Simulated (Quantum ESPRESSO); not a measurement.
# PtSe2: valence-band photoemission, part 13 of 16

Aim: the valence spectrum of PtSe2 from He I to hard X-rays, and which orbitals make each feature.

From the literature, measured:
- Band energy, bulk type-II Dirac point on Gamma-A at kz = 0.37 c*, against Fermi level: -1.48 eV (ARPES; single crystal cleaved in situ; 20 K). “Experimental evidence of type-II Dirac fermions in PtSe2”, 2017, arxiv:1703.04242.

Quantum ESPRESSO 7.5; DFT, PBE, plane waves, ultrasoft GBRV pseudopotentials, scalar-relativistic (the session's first sound run).

So far. Step 13 (Another volume: bands): Of the bands kept, 3 cross the Fermi level on this path. Step 14 (Other settings: self-consistent run: ecutrho = 320.0): Against step 2 (now other density grid), the free energy moves by -0.1 meV an atom. The total energy is settled to 1 meV an atom between these two settings.

The database entry behind the starting cell has ideal inner coordinates that were not refined, so it need not match the best structure at ambient conditions.

## 15. Other settings: levels for the DOS: ecutrho = 320.0

Level of this step: DFT, PBE, plane waves, ultrasoft GBRV pseudopotentials, scalar-relativistic; changed: ecutrho = 320.0 (Quantum ESPRESSO).

The levels for the density of states are solved on the fixed potential, without another SCF cycle.

Input file nscf.in:

```
&control
  calculation = 'nscf'
  prefix = 'pes'
  outdir = './tmp'
  pseudo_dir = './pp'
  verbosity = 'high'
/
&system
  ibrav = 0
  nat = 3
  ntyp = 2
  ecutwfc = 40.0
  ecutrho = 320.0
  occupations = 'smearing'
  nbnd = 24
  smearing = 'fd'
  degauss = 0.00147
/
&electrons
  conv_thr = 1.8e-08
  mixing_beta = 0.5
  electron_maxstep = 120
  diago_full_acc = .true.
/
ATOMIC_SPECIES
Pt 195.0840 pt_pbe_v1.4.uspp.F.UPF
Se 78.9710 se_pbe_v1.uspp.F.UPF
CELL_PARAMETERS angstrom
 3.724000000 0.000000000 0.000000000
 -1.862000000 3.225078604 0.000000000
 0.000000000 0.000000000 5.062000000
ATOMIC_POSITIONS crystal
Pt 0.000000000 0.000000000 0.000000000
Se 0.666666667 0.333333333 0.750000000
Se 0.333333333 0.666666667 0.250000000
K_POINTS automatic
12 12 8 0 0 0
```

Started as:

```bash
$ OMP_NUM_THREADS=1 mpirun -n 4 pw.x -nk 4 -in nscf.in > nscf.out
```

Output:

```text
[banner, memory and clock lines left out]
Program PWSCF v.7.5 starts

          URL

     Atomic positions and unit cell read from directory:
     ./tmp/pes.save/

     Message from routine setup:
     using ibrav=0 with symmetry is DISCOURAGED, use correct ibrav instead

     G-vector sticks info

     bravais-lattice index     =            0
     lattice parameter (alat)  =       7.0373  a.u.
     unit-cell volume          =     410.2690 (a.u.)^3
     number of atoms/cell      =            3
     number of atomic types    =            2
     number of electrons       =        28.00
     number of Kohn-Sham states=           24
     kinetic-energy cutoff     =      40.0000  Ry
     charge density cutoff     =     320.0000  Ry
     Exchange-correlation= SLA  PW   PBE  PBE
                           (   1   4   3   4   0   0   0)

     celldm(1)=   7.037340  celldm(2)=   0.000000  celldm(3)=   0.000000
     celldm(4)=   0.000000  celldm(5)=   0.000000  celldm(6)=   0.000000

     crystal axes: (cart. coord. in units of alat)
               a(1) = (   1.000000   0.000000   0.000000 )
               a(2) = (  -0.500000   0.866025   0.000000 )
               a(3) = (   0.000000   0.000000   1.359291 )

     reciprocal axes: (cart. coord. in units 2 pi/alat)
               b(1) = (  1.000000  0.577350 -0.000000 )
               b(2) = (  0.000000  1.154701  0.000000 )
               b(3) = (  0.000000 -0.000000  0.735678 )

     PseudoPot. # 1 for Pt read from file:
     ./pp/pt_pbe_v1.4.uspp.F.UPF
     Pseudo is Ultrasoft + core correction, Zval = 16.0
     Generated by new atomic code, or converted to UPF format
     Using radial grid of  985 points,  6 beta functions with:
                l(1) =   0
                l(2) =   0
                l(3) =   1
                l(4) =   1
                l(5) =   2
                l(6) =   2
     Q(r) pseudized with  8 coefficients,  rinner =    1.300   1.300   1.300
                                                       1.300   1.300

     PseudoPot. # 2 for Se read from file:
     ./pp/se_pbe_v1.uspp.F.UPF
     Pseudo is Ultrasoft + core correction, Zval =  6.0
     Generated by new atomic code, or converted to UPF format
     Using radial grid of  877 points,  6 beta functions with:
                l(1) =   0
                l(2) =   0
                l(3) =   1
                l(4) =   1
                l(5) =   2
                l(6) =   2
     Q(r) pseudized with  8 coefficients,  rinner =    1.300   1.300   1.300
                                                       1.300   1.300

     atomic species   valence    mass     pseudopotential
     Pt               16.00   195.08400     Pt( 1.00)
     Se                6.00    78.97100     Se( 1.00)

     12 Sym. Ops., with inversion, found

                                    s                        frac. trans.

      isym =  1     identity

 cryst.   s( 1) = (     1          0          0      )
                  (     0          1          0      )
                  (     0          0          1      )

 cart.    s( 1) = (  1.0000000 -0.0000000  0.0000000 )
                  (  0.0000000  1.0000000  0.0000000 )
                  (  0.0000000  0.0000000  1.0000000 )

      isym =  2     180 deg rotation - cart. axis [1,0,0]

 cryst.   s( 2) = (     1          0          0      )
                  (    -1         -1          0      )
                  (     0          0         -1      )

 cart.    s( 2) = (  1.0000000 -0.0000000  0.0000000 )
                  (  0.0000000 -1.0000000  0.0000000 )
                  (  0.0000000  0.0000000 -1.0000000 )

      isym =  3     120 deg rotation - cryst. axis [0,0,1]

 cryst.   s( 3) = (     0          1          0      )
                  (    -1         -1          0      )
                  (     0          0          1      )

 cart.    s( 3) = ( -0.5000000 -0.8660254  0.0000000 )
                  (  0.8660254 -0.5000000  0.0000000 )
                  (  0.0000000  0.0000000  1.0000000 )

      isym =  4     120 deg rotation - cryst. axis [0,0,-1]

 cryst.   s( 4) = (    -1         -1          0      )
                  (     1          0          0      )
                  (     0          0          1      )

 cart.    s( 4) = ( -0.5000000  0.8660254  0.0000000 )
                  ( -0.8660254 -0.5000000  0.0000000 )
                  (  0.0000000  0.0000000  1.0000000 )

      isym =  5     180 deg rotation - cryst. axis [0,1,0]

 cryst.   s( 5) = (    -1         -1          0      )
[...]
cart.    s( 5) = ( -0.5000000 -0.8660254  0.0000000 )
[...]
isym =  6     180 deg rotation - cryst. axis [1,1,0]

 cryst.   s( 6) = (     0          1          0      )
[...]
cart.    s( 6) = ( -0.5000000  0.8660254  0.0000000 )
[...]
isym =  7     inversion

 cryst.   s( 7) = (    -1          0          0      )
[...]
cart.    s( 7) = ( -1.0000000  0.0000000  0.0000000 )
[...]
isym =  8     inv. 180 deg rotation - cart. axis [1,0,0]

 cryst.   s( 8) = (    -1          0          0      )
[...]
cart.    s( 8) = ( -1.0000000  0.0000000  0.0000000 )
[...]
isym =  9     inv. 120 deg rotation - cryst. axis [0,0,1]

 cryst.   s( 9) = (     0         -1          0      )
[...]
cart.    s( 9) = (  0.5000000  0.8660254  0.0000000 )
[...]
isym = 10     inv. 120 deg rotation - cryst. axis [0,0,-1]

 cryst.   s(10) = (     1          1          0      )
[...]
cart.    s(10) = (  0.5000000 -0.8660254  0.0000000 )
[...]
isym = 11     inv. 180 deg rotation - cryst. axis [0,1,0]

 cryst.   s(11) = (     1          1          0      )
                  (     0         -1          0      )
                  (     0          0          1      )

 cart.    s(11) = (  0.5000000  0.8660254  0.0000000 )
                  (  0.8660254 -0.5000000  0.0000000 )
                  (  0.0000000  0.0000000  1.0000000 )

      isym = 12     inv. 180 deg rotation - cryst. axis [1,1,0]

 cryst.   s(12) = (     0         -1          0      )
                  (    -1          0          0      )
                  (     0          0          1      )

 cart.    s(12) = (  0.5000000 -0.8660254  0.0000000 )
                  ( -0.8660254 -0.5000000  0.0000000 )
                  (  0.0000000  0.0000000  1.0000000 )

   Cartesian axes

     site n.     atom                  positions (alat units)
         1        Pt     tau(   1) = (   0.0000000   0.0000000   0.0000000  )
[...]
occupation numbers
[...]
k = 0.0000 0.0000-0.3678 (  1736 PWs)   bands (ev):

[...]
occupation numbers
[...]
k = 0.0000 0.0962 0.0000 (  1731 PWs)   bands (ev):

[...]
occupation numbers
[...]
k = 0.0000 0.0962 0.0920 (  1736 PWs)   bands (ev):

[...]
occupation numbers
[...]
k = 0.0000 0.0962 0.1839 (  1740 PWs)   bands (ev):

[...]
occupation numbers
[...]
k = 0.0000 0.0962 0.2759 (  1748 PWs)   bands (ev):

[...]
occupation numbers
[...]
k = 0.0000 0.0962-0.3678 (  1740 PWs)   bands (ev):

[...]
occupation numbers
[...]
k = 0.0000 0.1925 0.0000 (  1748 PWs)   bands (ev):

[...]
occupation numbers
[...]
k = 0.0000 0.1925 0.0920 (  1746 PWs)   bands (ev):

[...]
occupation numbers
[...]
k = 0.0000 0.1925 0.1839 (  1741 PWs)   bands (ev):

[...]
occupation numbers
[...]
k = 0.0000 0.1925 0.2759 (  1748 PWs)   bands (ev):

[...]
occupation numbers
[...]
k = 0.0000 0.1925-0.3678 (  1750 PWs)   bands (ev):

[...]
occupation numbers
[...]
k = 0.0000 0.2887 0.0000 (  1746 PWs)   bands (ev):

[...]
occupation numbers
[...]
k = 0.0000 0.2887 0.0920 (  1744 PWs)   bands (ev):

[...]
k = 0.0000 0.2887 0.1839 (  1750 PWs)   bands (ev):

[...]
k = 0.0000 0.2887 0.2759 (  1753 PWs)   bands (ev):

[...]
k = 0.0000 0.2887-0.3678 (  1746 PWs)   bands (ev):

[...]
k = 0.0000 0.3849-0.3678 (  1756 PWs)   bands (ev):

[...]
k = 0.0000 0.4811-0.3678 (  1752 PWs)   bands (ev):

[...]
k = 0.0000-0.5774 0.0000 (  1756 PWs)   bands (ev):

[...]
k = 0.0000-0.5774 0.0920 (  1762 PWs)   bands (ev):

[...]
k = 0.0000-0.5774 0.1839 (  1758 PWs)   bands (ev):

[...]
k = 0.0000-0.5774 0.2759 (  1752 PWs)   bands (ev):

[...]
k = 0.0000-0.5774-0.3678 (  1752 PWs)   bands (ev):

[...]
k = 0.0833 0.1443-0.3678 (  1748 PWs)   bands (ev):

[...]
k = 0.0833 0.2406-0.3678 (  1756 PWs)   bands (ev):

[...]
k = 0.0833 0.3368-0.3678 (  1752 PWs)   bands (ev):

[...]
k = 0.0833 0.4330-0.3678 (  1752 PWs)   bands (ev):

[...]
k = 0.0833 0.5292-0.3678 (  1756 PWs)   bands (ev):

[...]
k = 0.1667 0.2887-0.3678 (  1752 PWs)   bands (ev):

[...]
k = 0.1667 0.3849-0.3678 (  1760 PWs)   bands (ev):

[...]
k = 0.1667 0.4811-0.3678 (  1748 PWs)   bands (ev):

[...]
k = 0.1667 0.5774-0.3678 (  1748 PWs)   bands (ev):

[...]
k = 0.2500 0.4330-0.3678 (  1750 PWs)   bands (ev):

[...]
k = 0.2500 0.5292 0.0000 (  1772 PWs)   bands (ev):

[...]
k = 0.2500 0.5292 0.0920 (  1770 PWs)   bands (ev):

[...]
k = 0.2500 0.5292 0.1839 (  1764 PWs)   bands (ev):

[...]
k = 0.2500 0.5292 0.2759 (  1747 PWs)   bands (ev):

[...]
k = 0.3333 0.5774 0.0000 (  1773 PWs)   bands (ev):

[...]
k = 0.3333 0.5774 0.0920 (  1770 PWs)   bands (ev):

[...]
k = 0.3333 0.5774 0.1839 (  1761 PWs)   bands (ev):

[...]
k = 0.3333 0.5774 0.2759 (  1743 PWs)   bands (ev):

[...]
k = 0.0000 0.2887-0.1839 (  1750 PWs)   bands (ev):

[...]
k = 0.0000 0.2887-0.2759 (  1753 PWs)   bands (ev):

[...]
k = 0.0000 0.3849-0.0920 (  1756 PWs)   bands (ev):

[...]
k = 0.0000 0.3849-0.1839 (  1743 PWs)   bands (ev):

[...]
k = 0.0000 0.3849-0.2759 (  1755 PWs)   bands (ev):

[...]
k = 0.0000 0.4811-0.0920 (  1754 PWs)   bands (ev):

[...]
k = 0.0000 0.4811-0.1839 (  1752 PWs)   bands (ev):

[...]
k = 0.0000 0.4811-0.2759 (  1744 PWs)   bands (ev):

[...]
k =-0.0833 0.2406-0.0920 (  1745 PWs)   bands (ev):

[...]
k =-0.0833 0.2406-0.1839 (  1745 PWs)   bands (ev):

[...]
k =-0.0833 0.2406-0.2759 (  1746 PWs)   bands (ev):

[...]
k =-0.0833 0.3368-0.0920 (  1753 PWs)   bands (ev):

[...]
k =-0.0833 0.3368-0.1839 (  1752 PWs)   bands (ev):

[...]
k =-0.0833 0.3368-0.2759 (  1749 PWs)   bands (ev):

[...]
k =-0.0833 0.4330-0.0920 (  1754 PWs)   bands (ev):

[...]
k =-0.0833 0.4330-0.1839 (  1754 PWs)   bands (ev):

[...]
k =-0.0833 0.4330-0.2759 (  1753 PWs)   bands (ev):

[...]
k =-0.0833 0.5292-0.0920 (  1760 PWs)   bands (ev):

[...]
k =-0.0833 0.5292-0.1839 (  1759 PWs)   bands (ev):

[...]
k =-0.0833 0.5292-0.2759 (  1751 PWs)   bands (ev):

[...]
k =-0.1667 0.3849-0.0920 (  1754 PWs)   bands (ev):

[...]
k =-0.1667 0.3849-0.1839 (  1755 PWs)   bands (ev):

[...]
occupation numbers
[...]
k =-0.1667 0.3849-0.2759 (  1759 PWs)   bands (ev):

[...]
occupation numbers
[...]
k =-0.1667 0.4811-0.0920 (  1757 PWs)   bands (ev):

[...]
occupation numbers
[...]
k =-0.1667 0.4811-0.1839 (  1759 PWs)   bands (ev):

[...]
occupation numbers
[...]
k =-0.1667 0.4811-0.2759 (  1757 PWs)   bands (ev):

[...]
occupation numbers
[...]
k =-0.2500 0.5292-0.0920 (  1770 PWs)   bands (ev):

[...]
occupation numbers
[...]
k =-0.2500 0.5292-0.1839 (  1764 PWs)   bands (ev):

[...]
occupation numbers
[...]
1.0000   1.0000   1.0000   1.0000   1.0000   1.0000   0.0000   0.0000
     0.0000   0.0000   0.0000   0.0000   0.0000   0.0000   0.0000   0.0000

          k =-0.2500 0.5292-0.2759 (  1747 PWs)   bands (ev):

   -42.6627 -42.6592 -42.5625  -2.5174  -2.4519   4.3087   4.8321   5.4052
     6.3583   6.6566   7.5531   7.6239   8.7257   8.9262  12.5050  13.2085
    17.0608  18.0664  19.1037  19.3844  20.6851  21.2837  22.2272  23.5075

     occupation numbers
     1.0000   1.0000   1.0000   1.0000   1.0000   1.0000   1.0000   1.0000
     1.0000   1.0000   1.0000   1.0000   1.0000   1.0000   0.0000   0.0000
     0.0000   0.0000   0.0000   0.0000   0.0000   0.0000   0.0000   0.0000

     the Fermi energy is    11.2657 ev
     (compare with:    11.2990 eV, computed in scf)

     XML data file, pseudopotentials, collected wavefunctions

                                        0.00s GPU  (    1977 calls)
```

Elapsed: 33 s, on 4 MPI ranks of Arm Neoverse V2, shared host.

Numbers from this step:

* Fermi energy: 11.27 eV

[end of part 13 of 16]

[Logs are printed without paths, hosts, clocks, repeated set-up lines and the standing remarks that a program may print on its own settings, such as how far it seeks lower states.]

[Hosts, paths, dates, database ids (printed as entryN), source tags and the programs' standing remarks are cut or masked in the printed files.]

[Maps of the electrostatic potential energy from the unnamed code leave out the sawtooth potential of an applied field or a dipole correction, so their vacuum need not be flat; work functions include it.]

[Peak lists hold at most the 14 tallest peaks of each spectrum; further lines can be left out.]
